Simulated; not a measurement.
# The complex V_C-Si_C in C (Fd-3m) at charge 0, part 2 of 2

One charge state (0) of a complex in C (Fd-3m), run in a cell of 128 host atoms with 1 site emptied and Si put on another atom's site.

Plane-wave PAW DFT, PBEsol; relaxation and single points of a defect supercell.

So far. Step 2 (Geometry, PBEsol): Among the atoms that came to bonding distance: C78–Si54 2.00 Å (from 2.51); C84–Si54 2.00 Å (from 2.51); C85–Si54 1.95 Å (from 2.51).

## Step 3: Levels and charges at this geometry

Level of this step: plane-wave PAW DFT, PBEsol; single point of a neutral defect supercell on the structure relaxed with PBEsol; PAW set soft_1.

The relaxed structure is kept and the sampling changed to a 2×2×2 shifted mesh. This run also reports how far each state near the gap is spread.

The sampling is now a 2×2×2 shifted mesh.

Contents of q0.point/input.yaml:

```yaml
crystal:
  checkpoint: "../q0.relax.run"
  host: checkpoint
basis:
  ecutwfc: 420
  xc_grid: 2
hamiltonian:
  xc: pbesol
  pseudopotentials: { kind: paw, paw: { folder: soft_1 }, xc_functional: pbe }
kpoints:
  mp_grid: { grid: [2, 2, 2], shift: [0.5, 0.5, 0.5] }
scf:
  occupations: { method: fermi_dirac, width: 0.01 }
  max_iter: 80
output:
  forces: true
  eigenvalues: true
  charged_corrections:
    epsilon: 5.87
    static_epsilon: 5.87
    defect_position: [0.40625, 0.53125, 0.53125]
  eigenstates: { localisation: true }
  populations: true
  band_densities: [{ bands: [v1, v1] }, { bands: [c1, c1] }]
  write_density: true
  write_potential: true
  volumetric_format: npy
  elf: true
checkpoint:
  read: "../q0.relax.run"
  write: "../q0.point.run"
  compress: false
  write_wavefunctions: false
  write_every: 100000
```

On the command line:

```sh
$ dft run input.yaml --threads 4 --pin off --max-ram 15073MiB --backend cpu --events-out ev --progress --plain --runs-dir out
```

Numbers of over 12 decimals in the logs are rounded to 6 here.

What it wrote:

```text
[...]
Warning: the atoms were moved onto the symmetric positions of the space group found under crystal.symmetry.tolerance 1.0e-5 (fractional; [...]
Warning: at least one further symmetry operation maps every atom of the structure, as the run holds it, onto an atom to within 2.10e-5 (fractional), and is not used: no operation is sought that the atoms, as the run holds them, miss by more than 2.00e-5, [...]
Warning: checkpoint.read: the run can stay near the saved state's solution: 63 site(s) moved relative to the saved geometry (max |Δs| = 6.198e-6 fractional); [...]
crystal.checkpoint: the structure is that of <dir>, a `relax` run, at its step 10: its result, under pbesol at a charge of 0 e; 127 atoms read, 0 with a starting moment; crystal.structure_sha256 for this input is
[...]
Crystal: 127 atoms, lattice volume = 718.100 Å³
Basis set: ecut = 420 eV, 14163 PW (Γ), exchange–correlation on 144×144×144 points (8 copies of the dense FFT grid, shifted against one another)
Bands: 381, of which v1, the nominal top of the filled ones, is band 254 counted from 1 (253 counted from 0)
Symmetry: 2 space group operations
[...]
k-points: 3 of 8 (time reversal used)
[...]
iter 1 solved again at ethr=2.67e-4 eV; its pass at ethr=3.10e-3 eV (dr2=1.36e0 eV) is discarded
[...]
SCF iter   7: F=-31696.093937 eV  HF=-31696.093937 eV  |F-HF|=1.67e-9  |Δ(HF+E_count)|=   1.79e-8  Δρ=7.34e-7  dr2=3.84e-9  ethr=1.97e-11  ⟨swp⟩=16.3  Hψ=9064  notcnv=0
SCF 1 converged in 7 iterations: F = -31696.093937 eV  dr2 = 3.84e-9
[...]
SCF converged after 7 iterations
Free energy (F): -31696.093937 eV
[...]
Internal energy: -31696.093821 eV  (E = F + TS)
E sigma→0 (E₀):  -31696.093879 eV
Entropy (-TS):   -0.000117 eV (-0.001 meV/atom)
Fermi energy:    13.961924 eV
[...]
--- Forces (eV/Å), atoms counted from 1 ---
  atom   1  C      0.01148414     0.04730497     0.04730497
  atom   2  C     -0.00079407    -0.03758696    -0.03758696
  [... 45 atoms left out ...]
  atom  48  C      0.32960295    -0.01183248    -0.07253508
  [... 4 atoms left out ...]
  atom  53  C     -0.16260349    -0.39687055    -0.39687055
  atom  54  Si     0.00367043     0.00292962     0.00292962
  atom  55  C     -0.60461986    -0.07386051    -0.02290565
  [... 5 atoms left out ...]
  atom  61  C     -0.60461986    -0.02290565    -0.07386051
  [... 16 atoms left out ...]
  atom  78  C      0.60667373     0.02526077     0.07179193
  atom  79  C     -0.32929409     0.07558855     0.00978953
  [... 4 atoms left out ...]
  atom  84  C      0.60667373     0.07179193     0.02526077
  atom  85  C      0.16211553     0.39338994     0.39338994
  [... 4 atoms left out ...]
  atom  90  C     -0.32929409     0.00978953     0.07558855
  [... 37 atoms left out ...]
  max |Σ_I F_I| component: 3.48e-7 eV/Å
--- Band table (eV) ---
[...]
[... further k-points left out ...]
--- Löwdin populations: 127 sites ---
  site symbol       q [e]
     0      C      3.9865
     1      C      3.9865
  [... 45 atoms left out ...]
    47      C      3.9787
  [... 4 atoms left out ...]
    52      C      4.1984
    53     Si      3.1437
    54      C      4.1561
  [... 5 atoms left out ...]
    60      C      4.1561
  [... 16 atoms left out ...]
    77      C      4.1561
    78      C      3.9787
  [... 4 atoms left out ...]
    83      C      4.1561
    84      C      4.1983
  [... 4 atoms left out ...]
    89      C      3.9787
  [... 37 atoms left out ...]
  spilling = 0.003385 (of n_electrons = 508.000000)
--- Band densities, each state counted as filled ---
  window                                       electrons  max residual (eV)  cut levels
  bands: [v1, v1]                               2.000000             1.9e-9           0
  bands: [c1, c1]                               2.000000             3.3e-4           0
```

Run time: 92 s. Hardware: 4 threads of Arm Neoverse V2, shared host; peak memory 3.9 GiB.

In the SCF lines HF is the Harris–Foulkes energy and dr2 the Hartree energy of the density residual, in eV; the loop may stop once dr2 is under the threshold and the program's other checks hold. Hψ counts applications of the Hamiltonian.

Under PBEsol at a 2×2×2 shifted mesh the largest force component on this structure is 0.61 eV/Å, so it isn't at rest in these settings.

From eigenstates.tsv, first k-point; energies on the run's zero. The participation number counts the atoms that a state is spread over, of 127; bands count from 0.

```tsv
spin	band	energy (eV)	occupation	participation	largest share on	share
both	248	12.260	2.00	86.0	Si54	0.04
both	249	12.630	2.00	87.1	C53	0.04
both	250	12.633	2.00	31.4	Si54	0.08
both	251	12.934	2.00	89.2	Si54	0.03
both	252	13.098	2.00	118.8	C85	0.01
both	253	13.896	2.00	16.5	C85	0.15
both	254	14.344	0.00	18.4	C55	0.11
both	255	18.009	0.00	121.0	C5	0.01
both	256	18.060	0.00	123.2	C43	0.01
both	257	18.061	0.00	121.2	Si54	0.01
both	258	18.095	0.00	114.0	C43	0.01
```

Under PBEsol at the first k-point of a 2×2×2 shifted mesh, the highest filled state is spread over 17 of 127 atoms, and the lowest empty one, 0.45 eV above it, is spread over 18 of 127 atoms.

Löwdin populations of the atoms near the centre, and their excess over far atoms of the same element, which can also hold differences between inequivalent host sites (the log counts sites from 0):

```tsv
atom	distance from the centre (Å)	electrons	excess
Si54	0.01	3.144	-
C85	1.95	4.198	0.212
C53	1.95	4.198	0.212
C78	1.99	4.156	0.170
C84	1.99	4.156	0.170
C55	2.00	4.156	0.170
C61	2.01	4.156	0.170
C79	2.65	3.979	-0.008
```

Smooth density of the highest filled band in the ac plane at fractional y = 0.531, through the centre, with atoms of C and Si within 0.45 Å of it.

Ten steps, logarithmic in the rise over the least value, from '_' (0.00 Å⁻³) to '@' (0.23 Å⁻³), each cell a mean:
```
==::______..====--..______::::::::..____________....::==
==--..______--++++--______..----..________....______..--
::--..__::::::::====::____..::----..______......______..
__......--======----::__..--====--::______......________
::::......==++++==--::..::==++**++..____..::::::______..
::::......--++++--::......--======--____....::::..____..
::..____..++%%@@##==..__..--==--....__________________..
::::______--**%%%%**--......==++==::__________________..
__....__..::--++****++::==++++==++==::______......______
::::..__::==++========::++##%%%%**==--....----::::....::
====::__..++%%%%##++--::++##%%@@%%==....::==++==::..::==
++==--....--%%@@@@##++::--==**##%%**::__::======::....--
----::__::==++%%@@%%**--========++==::__....::::::....::
..______..==++++++++==::==****++--::..__......________..
__________..--++==::....--**%%%%##==..____..::..________
____________..::==--..____--##@@%%**::____..::::..______
::::..____::======--::....::::==++--..__..::::..____..::
::::..____..==**++++--....--==++++==::....::::....____::
....______..--====--::__::------====--........________..
....______..----::....__..--==--::::::....::--..______..
__..________..::--::______::==++--..______::==--::______
__________..::::::::..____..--====::______..--==--....__
......____::------::..__..::------..________..::::....::
....________::----::..____::------::______............::
```
Columns run along a (10.1 Å), rows up along c (10.1 Å). Atoms in or near the plane, at fractional coordinates: C at (0.00, 0.00), C at (0.06, 0.06), C at (0.00, 0.25), C at (0.06, 0.31), C at (0.00, 0.50), C at (0.07, 0.56), C at (0.00, 0.75), C at (0.07, 0.81), C at (0.25, 0.00), C at (0.31, 0.06), C at (0.25, 0.25), C at (0.31, 0.31), C at (0.26, 0.49), Si at (0.41, 0.53) and more.

Smooth density of the lowest empty band in the ac plane at fractional y = 0.531, through the centre, with atoms of C and Si within 0.45 Å of it.

Values in Å⁻³, 13 rows by 16 columns, each cell a mean:
```
0.02 0.00 0.00 0.01 0.03 0.01 0.00 0.00 0.00 0.00 0.00 0.00 0.00 0.00 0.00 0.01
0.01 0.01 0.00 0.01 0.01 0.01 0.00 0.00 0.01 0.01 0.00 0.00 0.00 0.00 0.00 0.00
0.00 0.00 0.00 0.02 0.01 0.01 0.00 0.01 0.01 0.01 0.00 0.00 0.00 0.00 0.00 0.00
0.00 0.00 0.00 0.07 0.14 0.03 0.00 0.00 0.01 0.00 0.00 0.00 0.00 0.00 0.00 0.00
0.00 0.00 0.00 0.02 0.07 0.06 0.01 0.01 0.02 0.01 0.00 0.00 0.00 0.00 0.00 0.00
0.01 0.00 0.00 0.03 0.03 0.02 0.01 0.02 0.08 0.05 0.00 0.00 0.01 0.01 0.00 0.00
0.01 0.00 0.00 0.02 0.09 0.04 0.01 0.02 0.02 0.03 0.00 0.00 0.01 0.01 0.00 0.00
0.00 0.00 0.00 0.01 0.01 0.01 0.01 0.04 0.08 0.03 0.00 0.00 0.00 0.00 0.00 0.00
0.00 0.00 0.00 0.00 0.01 0.01 0.00 0.01 0.10 0.10 0.01 0.00 0.00 0.00 0.00 0.00
0.00 0.00 0.00 0.01 0.02 0.01 0.00 0.00 0.01 0.02 0.01 0.00 0.00 0.00 0.00 0.00
0.01 0.00 0.00 0.00 0.01 0.00 0.00 0.01 0.01 0.01 0.00 0.00 0.02 0.00 0.00 0.00
0.00 0.00 0.00 0.00 0.00 0.00 0.00 0.00 0.02 0.02 0.00 0.00 0.02 0.02 0.00 0.00
0.00 0.00 0.00 0.00 0.01 0.00 0.00 0.00 0.01 0.01 0.00 0.00 0.00 0.00 0.00 0.00
```
Columns run along a (10.1 Å), rows up along c (10.1 Å). Atoms in or near the plane, at fractional coordinates: C at (0.00, 0.00), C at (0.06, 0.06), C at (0.00, 0.25), C at (0.06, 0.31), C at (0.00, 0.50), C at (0.07, 0.56), C at (0.00, 0.75), C at (0.07, 0.81), C at (0.25, 0.00), C at (0.31, 0.06), C at (0.25, 0.25), C at (0.31, 0.31), C at (0.26, 0.49), Si at (0.41, 0.53) and more.

Valence density in the ac plane at fractional y = 0.531, through the centre, with atoms of C and Si within 0.45 Å of it. It is the smooth field of the valence electrons, not physical close to the nuclei.

Ten even steps from '_' (0.1 e/Å³) to '@' (1.8 e/Å³), each cell a mean:
```
@@##--..::==%%@@##--::::++%%@@##--::::++%%@@##--::::++%%
%%##--____..==%%##--____..==%%##--____..==%%##--____..==
++%%++::____::**%%**::____::**@@**::____::**%%++::____::
++%%%%**--::--**@@@@**--::--**@@@@**--::::++@@%%**--..::
##@@@@@@%%####%%@@@@@@%%####%%@@@@@@##****##@@@@@@##**++
@@%%##**##%%@@@@%%**++**@@@@@@%%****##%%@@@@%%****##%%@@
@@##==::::==##%%##--::::==%%@@##--::::++%%@@##--::::==%%
%%##--..____::==++--..__..==%%%%--____..==%%##--____..==
++%%**::______..::::......--**%%++::____::**%%++::____..
++@@@@**::..__............--**@@%%++--::--**@@%%++--..::
##@@@@@@##++==--::..____..::==##%%%%##****##@@@@@@##****
@@%%****##%%%%##++--..____..::--==++**@@@@@@##****##%%@@
@@##--::::++%%@@##==::..........__..::++%%@@**--::::++%%
%%##--____..==%%##==......::::..______..++%%##::____..==
**%%++::____::**@@++::__..::==++::______::**%%++..____::
**@@%%++::..::**@@@@++::..--**%%##==::::--**@@%%++::::::
##@@@@@@##****##@@@@@@##++**##@@@@%%##****%%@@@@@@##****
@@%%****##@@@@@@%%##**##@@@@@@@@##**##@@@@@@##**++##@@@@
@@**--::::++%%@@##--::--++%%@@##==::--++%%@@**--..::++%%
%%##--____..++%%##--____..++%%##--..__..==%%**::____..==
**%%++::____::**%%++::____::**%%++..____::**%%++..____::
**@@%%**--::--**@@%%**::::--**@@%%++::..::++@@%%++--::--
##@@@@@@##****%%@@@@@@##****##@@@@@@##****##@@@@@@##****
@@%%****##@@@@@@%%****##@@@@@@%%##**##@@@@@@%%****##@@@@
```
Columns run along a (10.1 Å), rows up along c (10.1 Å). Atoms in or near the plane, at fractional coordinates: C at (0.00, 0.00), C at (0.06, 0.06), C at (0.00, 0.25), C at (0.06, 0.31), C at (0.00, 0.50), C at (0.07, 0.56), C at (0.00, 0.75), C at (0.07, 0.81), C at (0.25, 0.00), C at (0.31, 0.06), C at (0.25, 0.25), C at (0.31, 0.31), C at (0.26, 0.49), Si at (0.41, 0.53) and more.

## Step 4: Summary of results

| Property | Result |
| --- | --- |
| charge | 0 |
| total moment | none, the run has no spin polarisation |
| energy gained in the first finished relaxation of this state as set up | 14.64 eV, from the randomly displaced start |
| largest displacement from the ideal sites | 0.76 Å |
| atoms nearest to the centre | Si 0.01, C 1.95, C 1.95, C 1.99, C 1.99, C 2.00, C 2.01 Å |
| highest filled state at the first k-point | spread over 17 of 127 atoms |
| lowest empty state at the first k-point | 0.45 eV above it, spread over 18 of 127 atoms |

**Reading.** At charge 0 the cell relaxes by 14.64 eV from its start (a figure that depends in part on that start) in its first finished relaxation; after the last one (PBEsol) atoms stand up to 0.76 Å from the ideal sites; at the first k-point the highest filled state is spread over 17 of 127 atoms and the lowest empty one lies 0.45 eV above it. place-levels (PBEsol) holds charge 0 at 0 μB (lowest) and 2 μB (0.00 eV over the lowest), and puts (+1/0) at 0.05 eV and (0/−1) at 0.97 eV above the valence top, with a gap of 4.02 eV. The energy fell by 14.640 eV from the randomly displaced start; against the sites as typed, Si54 ends farthest off, by 0.76 Å, once the mean shift is taken out. Keep in mind: PBEsol makes the gap too small and tends to spread out bound carriers; force components of up to 0.61 eV/Å remain in a run at the final settings.

[Logs are printed without paths, hosts, clocks, repeated set-up lines and the standing remarks that a program may print on its own settings, such as how far it seeks lower states.]

[Hosts, paths, dates, database ids (printed as entryN), source tags and the programs' standing remarks are cut or masked in the printed files.]

[A defect's name tells the site on which it was built; relaxed atoms can leave that site.]

[For some hosts the program warned that the k-mesh of the response run may be too coarse for force constants and the static dielectric constant; such warnings are not shown here.]
